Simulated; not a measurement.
# LiTaO3 (R3c): the host for defect calculations

Aim: the runs on the perfect crystal LiTaO3 (R3c) that a defect calculation needs first.

Main program and level: unnamed code; plane-wave PAW DFT, PBE; relaxation of the host's cell and atoms, in the first sound run; inputs show where later runs differ.

**1. The structure**

Symmetry: R3c, No. 161, trigonal system. Conventional cell: a = 5.134 Å, b = 5.134 Å, c = 13.816 Å, α = 90.00°, β = 90.00°, γ = 120.00°. Li has 6 O at 2.03 to 2.27 Å nearest. Ta has 6 O at 1.92 to 2.07 Å nearest. O has 2 Ta at 1.92 to 2.07 Å and 2 Li at 2.03 to 2.27 Å nearest. Farther neighbours and most contacts between anions are not listed.

**2. Host cell relaxation**

Cell and atoms are relaxed together, until forces and stress fall under their thresholds.

File cell/input.yaml:

```yaml
crystal:
  lattice:
    - [2.5669783, 1.4820456, 4.6054341]
    - [-2.5669783, 1.4820456, 4.6054341]
    - [0.0, -2.9640913, 4.6054341]
  atoms:
    - { symbol: Li, position: [0.28322578, 0.28322578, 0.28322578] }
    - { symbol: Li, position: [0.78322578, 0.78322578, 0.78322578] }
    - { symbol: Ta, position: [0.99946465, 0.99946465, 0.99946465] }
    - { symbol: Ta, position: [0.49946465, 0.49946465, 0.49946465] }
    - { symbol: O, position: [0.86672709, 0.61431885, 0.22446262] }
    - { symbol: O, position: [0.36672709, 0.72446262, 0.11431885] }
    - { symbol: O, position: [0.72446262, 0.11431885, 0.36672709] }
    - { symbol: O, position: [0.11431885, 0.36672709, 0.72446262] }
    - { symbol: O, position: [0.22446262, 0.86672709, 0.61431885] }
    - { symbol: O, position: [0.61431885, 0.22446262, 0.86672709] }
basis:
  ecutwfc: 420
  xc_grid: 2
hamiltonian:
  xc: pbe
kpoints:
  mp_grid: { grid: [7, 7, 7] }
scf:
  occupations: { method: fixed }
  max_iter: 100
relax:
  f_tol: 0.005
  max_steps: 60
  cell: {}
output:
  forces: true
  stress: true
checkpoint:
  write: "../cell.run"
  compress: false
  write_wavefunctions: false
  write_every: 100000
```

Started as:

```
$ dft run input.yaml --threads 4 --pin off --max-ram 7536MiB --backend cpu --events-out ev --progress --plain --runs-dir out
```

Numbers of over 12 decimals in the logs are rounded to 6 here.

The log of the run:

```text
[... repeated set-up lines and file paths are left out, and long positions are rounded to six places ...]
Engine: dft, x86_64-unknown-linux-gnu
Pseudopotentials: kind: paw
Pseudopotential: Li, paw, valence charge 3, recommended cutoff 420 eV (normal), Li.paw
Pseudopotential: Ta, paw, valence charge 13, recommended cutoff 420 eV (normal), Ta.paw
Pseudopotential: O, paw, valence charge 6, recommended cutoff 420 eV (normal), O.paw
Functional definition: PBE
  parameter kappa = 0.804
  parameter beta = 0.066725
  exchange = pbe_x(kappa = kappa, mu = beta*pi^2/3)
  correlation = pbe_c(beta = beta)
Crystal: 10 atoms, lattice volume = 105.125 Å³
Basis set: ecut = 420 eV, 2079 PW (Γ), exchange–correlation on 80×80×80 points (8 copies of the dense FFT grid, shifted against one another)
Bands: 44, of which v1, the nominal top of the filled ones, is band 34 counted from 1 (33 counted from 0)
Symmetry: 6 space group operations
Space group: R3c (ITA 161), of the structure as read, at distance tolerance 4.7e-5 Å
k-points: 44 of 343 (time reversal used)
Non-local potential: Li, projectors of the file, l = 0: 3, l = 1: 2, l = 2: 1
Non-local potential: Ta, projectors of the file, l = 0: 3, l = 1: 2, l = 2: 2, l = 3: 1
Non-local potential: O, projectors of the file, l = 0: 2, l = 1: 2, l = 2: 1
PAW form: soft (Blöchl's): semilocal exchange-correlation on the pseudo side does not see the compensation charge
PAW one-centre angular grid: Li, 110 points (default); XC on 64 Gauss nodes
PAW one-centre angular grid: Ta, 590 points (default); XC on 64 Gauss nodes
PAW one-centre angular grid: O, 110 points (default); XC on 64 Gauss nodes
Initial density: superposition of atomic densities (neutral atoms: chi_scale 0, normalization atom), corrected by the library's trained network
Initial wavefunctions: pseudopotential atomic-orbital guess
Functional: x = pbe(κ = 0.804, μ = 0.219515), c = pbe(β = 0.066725)
SCF iter   1: F=—  HF=-23690.731367 eV  |F-HF|=—  |Δ(HF+E_count)|=         —  Δρ=1.39e-3  dr2=5.62e-4  ethr=1.77e-3  ⟨swp⟩=5.0  Hψ=6992  notcnv=0  defer=328
preconditioner: auto → Resta (q_TF=auto, 2.537 Å⁻¹)  ε∞=5.0  [insulator: Δε(μ)=3.891 eV  Ē_g=12.543 eV  n_scr=26 (ndim 8)  ℏωp=25.1 eV  f_vac=0.017  ε∞_Penn≈5.0]
SCF iter   2: F=—  HF=-23690.732402 eV  |F-HF|=—  |Δ(HF+E_count)|=   1.04e-3  Δρ=7.74e-4  dr2=1.61e-4  ethr=8.27e-7  ⟨swp⟩=2.0  Hψ=3874  notcnv=0  defer=350
SCF iter   3: F=—  HF=-23690.733107 eV  |F-HF|=—  |Δ(HF+E_count)|=   7.04e-4  Δρ=3.07e-4  dr2=7.64e-5  ethr=2.37e-7  ⟨swp⟩=2.0  Hψ=2867  notcnv=0  defer=303
automatic band count: iteration 3 solves 43 bands in place of 44: the levels show a gap, and the empty bands left out lie too high to hold charge; the band table lists the bands solved (type scf.n_extra_bands for more)
SCF iter   4: F=—  HF=-23690.733113 eV  |F-HF|=—  |Δ(HF+E_count)|=   6.76e-6  Δρ=6.01e-5  dr2=2.70e-6  ethr=1.12e-7  ⟨swp⟩=2.1  Hψ=2527  notcnv=0  defer=134
SCF iter   5: F=—  HF=-23690.733116 eV  |F-HF|=—  |Δ(HF+E_count)|=   3.19e-6  Δρ=1.69e-5  dr2=3.10e-7  ethr=3.97e-9  ⟨swp⟩=2.0  Hψ=2794  notcnv=0  defer=134
SCF iter   6: F=-23690.733117 eV  HF=-23690.733117 eV  |F-HF|=3.44e-8  |Δ(HF+E_count)|=   4.44e-7  Δρ=5.03e-6  dr2=2.32e-8  ethr=1.47e-10  ⟨swp⟩=4.1  Hψ=6120  notcnv=0
SCF 1 converged in 6 iterations: F = -23690.733117 eV  dr2 = 2.32e-8
  greatest PAW one-centre occupation: 1.000 electrons in one spin orbital (limit 2), on the Li atom at site 1 (counted from 0), in its partial waves of l = 0
relax step   1: F+E_penalty+E_count = -23690.73311693 eV  Δ(F+E_penalty+E_count) = +0.000e0 eV  max|allowed force component| = 8.158e-2 eV/Å  Δτ_max = 0.0000 Å  P = +4.618 GPa  Ω = 105.125 Å³  (6 SCF iters, dr2 threshold 1.00e-7 eV, accepted)
[... the SCF cycles and remarks between the steps are left out from here to the last step ...]
relax step   2: F+E_penalty+E_count = -23690.75593148 eV  Δ(F+E_penalty+E_count) = -2.281e-2 eV  max|allowed force component| = 9.201e-2 eV/Å  Δτ_max = 0.0046 Å  P = +0.014 GPa  Ω = 107.389 Å³  energy of the carried Pulay correction = -9.369e-3 eV  (6 SCF iters, dr2 threshold 1.00e-6 eV, accepted)
relax step   3: F+E_penalty+E_count = -23690.75842110 eV  Δ(F+E_penalty+E_count) = -2.490e-3 eV  max|allowed force component| = 5.042e-2 eV/Å  Δτ_max = 0.0093 Å  P = -0.100 GPa  Ω = 107.805 Å³  energy of the carried Pulay correction = -1.107e-2 eV  (5 SCF iters, dr2 threshold 5.29e-7 eV, accepted)
relax step   4: F+E_penalty+E_count = -23690.75783662 eV  Δ(F+E_penalty+E_count) = +5.845e-4 eV  max|allowed force component| = 1.940e-2 eV/Å  Δτ_max = 0.0109 Å  P = -0.005 GPa  Ω = 108.178 Å³  energy of the carried Pulay correction = -1.259e-2 eV  (6 SCF iters, dr2 threshold 1.59e-7 eV, accepted)
relax step   5: F+E_penalty+E_count = -23690.75836289 eV  Δ(F+E_penalty+E_count) = -5.263e-4 eV  max|allowed force component| = 9.549e-3 eV/Å  Δτ_max = 0.0022 Å  P = +0.003 GPa  Ω = 108.115 Å³  energy of the carried Pulay correction = -1.233e-2 eV  (4 SCF iters, dr2 threshold 1.59e-7 eV, accepted)
relax step   6: F+E_penalty+E_count = -23690.75835050 eV  Δ(F+E_penalty+E_count) = +1.239e-5 eV  max|allowed force component| = 3.489e-3 eV/Å  Δτ_max = 0.0011 Å  P = +0.002 GPa  Ω = 108.121 Å³  energy of the carried Pulay correction = -1.236e-2 eV  (5 SCF iters, dr2 threshold 5.70e-9 eV, accepted)
relax step   7: F+E_penalty+E_count = -23690.77294262 eV  Δ(F+E_penalty+E_count) = -1.459e-2 eV  max|allowed force component| = 3.489e-3 eV/Å  Δτ_max = 0.0000 Å  P = +0.236 GPa  Ω = 108.121 Å³  stress off target by 2.49e-1 GPa  SCF on the basis re-selected at this cell (its energy is not comparable with the rows above)  (6 SCF iters)
relax step   8: F+E_penalty+E_count = -23690.77232177 eV  Δ(F+E_penalty+E_count) = +6.209e-4 eV  max|allowed force component| = 1.422e-3 eV/Å  Δτ_max = 0.0017 Å  P = +0.021 GPa  Ω = 108.308 Å³  energy of the carried Pulay correction = -7.601e-4 eV  (4 SCF iters, dr2 threshold 1.55e-7 eV, accepted)
iter 1 solved again at ethr=1.12e-8 eV; its pass at ethr=3.10e-3 eV (dr2=7.63e-6 eV) is discarded
SCF iter   1: F=—  HF=-23690.773195 eV  |F-HF|=—  |Δ(HF+E_count)|=         —  Δρ=5.10e-5  dr2=2.11e-7  ethr=1.12e-8  ⟨swp⟩=3.3  Hψ=12287  notcnv=0  defer=350
SCF iter   2: F=—  HF=-23690.773217 eV  |F-HF|=—  |Δ(HF+E_count)|=   2.25e-5  Δρ=2.59e-5  dr2=8.51e-8  ethr=3.10e-10  ⟨swp⟩=2.0  Hψ=3172  notcnv=0  defer=178
SCF iter   3: F=—  HF=-23690.773226 eV  |F-HF|=—  |Δ(HF+E_count)|=   8.81e-6  Δρ=6.07e-6  dr2=3.07e-8  ethr=1.25e-10  ⟨swp⟩=2.0  Hψ=2524  notcnv=0  defer=178
SCF iter   4: F=—  HF=-23690.773226 eV  |F-HF|=—  |Δ(HF+E_count)|=   5.34e-9  Δρ=2.30e-6  dr2=2.42e-9  ethr=4.52e-11  ⟨swp⟩=2.0  Hψ=2574  notcnv=0  defer=178
SCF iter   5: F=-23690.773226 eV  HF=-23690.773226 eV  |F-HF|=1.37e-9  |Δ(HF+E_count)|=   5.86e-8  Δρ=3.98e-7  dr2=5.62e-11  ethr=1.00e-12  ⟨swp⟩=3.1  Hψ=7529  notcnv=0
SCF 9 converged in 5 iterations: F = -23690.773226 eV  dr2 = 5.62e-11
relax step   9: F+E_penalty+E_count = -23690.77322598 eV  Δ(F+E_penalty+E_count) = -9.042e-4 eV  max|allowed force component| = 1.480e-3 eV/Å  Δτ_max = 0.0000 Å  P = +0.027 GPa  Ω = 108.308 Å³  stress off target by 2.83e-2 GPa  SCF on the basis re-selected at this cell (its energy is not comparable with the rows above)  (5 SCF iters)
basis re-selected at this cell: Δ(F+E_penalty+E_count) = -9.042e-4 eV, ΔP = +0.007 GPa vs the last step (what re-selecting the basis moved, of the pressure what is left beyond the Pulay correction that the steps carried, after the strain that the cell walked [...]
SCF converged after 5 iterations
Free energy (F): -23690.773226 eV
Harris-Foulkes:  -23690.773226 eV  (|F-HF|=1.37e-9)
Internal energy: -23690.773226 eV  (E = F + TS)
E sigma→0 (E₀):  -23690.773226 eV
Fermi energy:    7.387401 eV
--- Per-component energies (eV) ---
  E_band       = -610.818677
  E_kinetic    = 1821.901007
  E_local      = -4049.477716  (includes V_loc(G=0)·N_el)
  E_nonlocal   = 249.571162
  E_hartree    = 1416.757624
  E_xc         = -900.798898
  E_vxc        = -1000.039740  (∫ρ·V_xc dr)
  E_paw        = -17784.388665  (= ΣΔE_a)
  E_vpaw       = -466.303945  (= ΣTr[D̂ρ^β])
  E_aug_tail   = 0.015101  (compensation charges beyond the density's cutoff)
  E_ewald      = -4444.352840
  E_smearing   = -0.000000  (= −TS)
  E_closure    = 0.000000  (closes the sum)
  Σ components = -23690.773226   (vs F -23690.773226, Δ=0.00e0)
--- Forces (eV/Å), atoms counted from 1 ---
  atom   1  Li     0.00000000     0.00000000    -0.00017211
  atom   2  Li     0.00000000     0.00000000    -0.00017211
  atom   3  Ta    -0.00000000     0.00000000    -0.00045571
  atom   4  Ta     0.00000000     0.00000000    -0.00045571
  atom   5  O      0.00088254     0.00119930     0.00020904
  atom   6  O      0.00147989     0.00016465     0.00020904
  atom   7  O     -0.00059735    -0.00136395     0.00020904
  atom   8  O     -0.00088254     0.00119930     0.00020904
  atom   9  O     -0.00147989     0.00016465     0.00020904
  atom  10  O      0.00059735    -0.00136395     0.00020904
  max |Σ_I F_I| component: 1.39e-6 eV/Å
--- Stress (GPa, compression-positive) ---
        0.028346      -0.000000      -0.000000
       -0.000000       0.028346       0.000000
       -0.000000       0.000000       0.025311
  P = ⅓ Tr σ = 0.0273 GPa (0.273 kbar)
--- Relaxed structure (7 steps of the walk, 7 accepted, 2 SCFs on fresh bases) ---
  F+E_penalty+E_count = -23690.77322598 eV   max|allowed force component| = 1.480e-3 eV/Å   (the final SCF, on the basis selected at the relaxed cell)
  cell:  # Å, volume = 108.3077 Å³
    - [2.595691, 1.498623, 4.640476]
    - [-2.595691, 1.498623, 4.640476]
    - [0, -2.997246, 4.640476]
  atoms:
    - { symbol: Li, position: [0.281918, 0.281918, 0.281918] }
    - { symbol: Li, position: [0.781918, 0.781918, 0.781918] }
    - { symbol: Ta, position: [0.999813, 0.999813, 0.999813] }
    - { symbol: Ta, position: [0.499813, 0.499813, 0.499813] }
    - { symbol: O, position: [0.861928, 0.618356, 0.226184] }
    - { symbol: O, position: [0.361928, 0.726184, 0.118356] }
    - { symbol: O, position: [0.726184, 0.118356, 0.361928] }
    - { symbol: O, position: [0.118356, 0.361928, 0.726184] }
    - { symbol: O, position: [0.226184, 0.861928, 0.618356] }
    - { symbol: O, position: [0.618356, 0.226184, 0.861928] }
```

Run time: 28 s. Hardware: 4 threads of Intel Xeon Platinum 8559C (Emerald Rapids), shared host; peak memory 0.58 GiB.

The steps of the relaxation:

```tsv
step	energy less that of the first step (eV)	largest force component (eV/Å)	pressure (GPa)	volume (Å³)
1	0.0000	0.0816	4.62	105.12
2	-0.0228	0.0920	0.01	107.39
3	-0.0253	0.0504	-0.10	107.81
4	-0.0247	0.0194	0.00	108.18
5	-0.0252	0.0095	0.00	108.11
6	-0.0252	0.0035	0.00	108.12
7	-0.0398	0.0035	0.24	108.12
8	-0.0392	0.0014	0.02	108.31
9*	-0.0401	0.0015	0.03	108.31
```

Relaxation steps marked * repeat the geometry before them on a plane-wave basis chosen anew for their cell, so energy and pressure can jump there. The log counts 2 steps on a newly chosen plane-wave basis, not all of them marked here; energy and pressure can jump at such steps.

The run keeps the 6 symmetry operations that it works with, so distortions that break them were not tested.

```tsv
conventional cell, symmetrised	before	after	change
a (Å)	5.134	5.191	+1.1 %
b (Å)	5.134	5.191	+1.1 %
c (Å)	13.816	13.921	+0.8 %
volume (Å³/atom)	10.51	10.83	+3.0 %
```

The atoms that moved most (Å, as changes of fractional coordinates times the final cell):

```tsv
atom	dx	dy	dz	length
O10	0.006	0.023	0.004	0.024
O6	-0.017	-0.017	0.004	0.024
O5	-0.023	-0.006	0.004	0.024
O7	-0.006	0.023	0.004	0.024
O9	0.017	-0.017	0.004	0.024
O8	0.023	-0.006	0.004	0.024
Li1	0.000	0.000	-0.018	0.018
Li2	0.000	0.000	-0.018	0.018
```

This step gave:

```yaml
pressure: 0.02733 GPa
```

The relaxation ends with a largest force component of 0.0015 eV/Å and a pressure of 0.03 GPa.

(Part 1 of 3 ends here.)

[Logs are printed without paths, hosts, clocks, repeated set-up lines and the standing remarks that a program may print on its own settings, such as how far it seeks lower states.]

[Hosts, paths, dates, database ids (printed as entryN), source tags and the programs' standing remarks are cut or masked in the printed files.]

[Runs of the host that timed out are not shown.]

[For some hosts the program warned that the k-mesh of the response run may be too coarse for force constants and the static dielectric constant; such warnings are not always shown.]
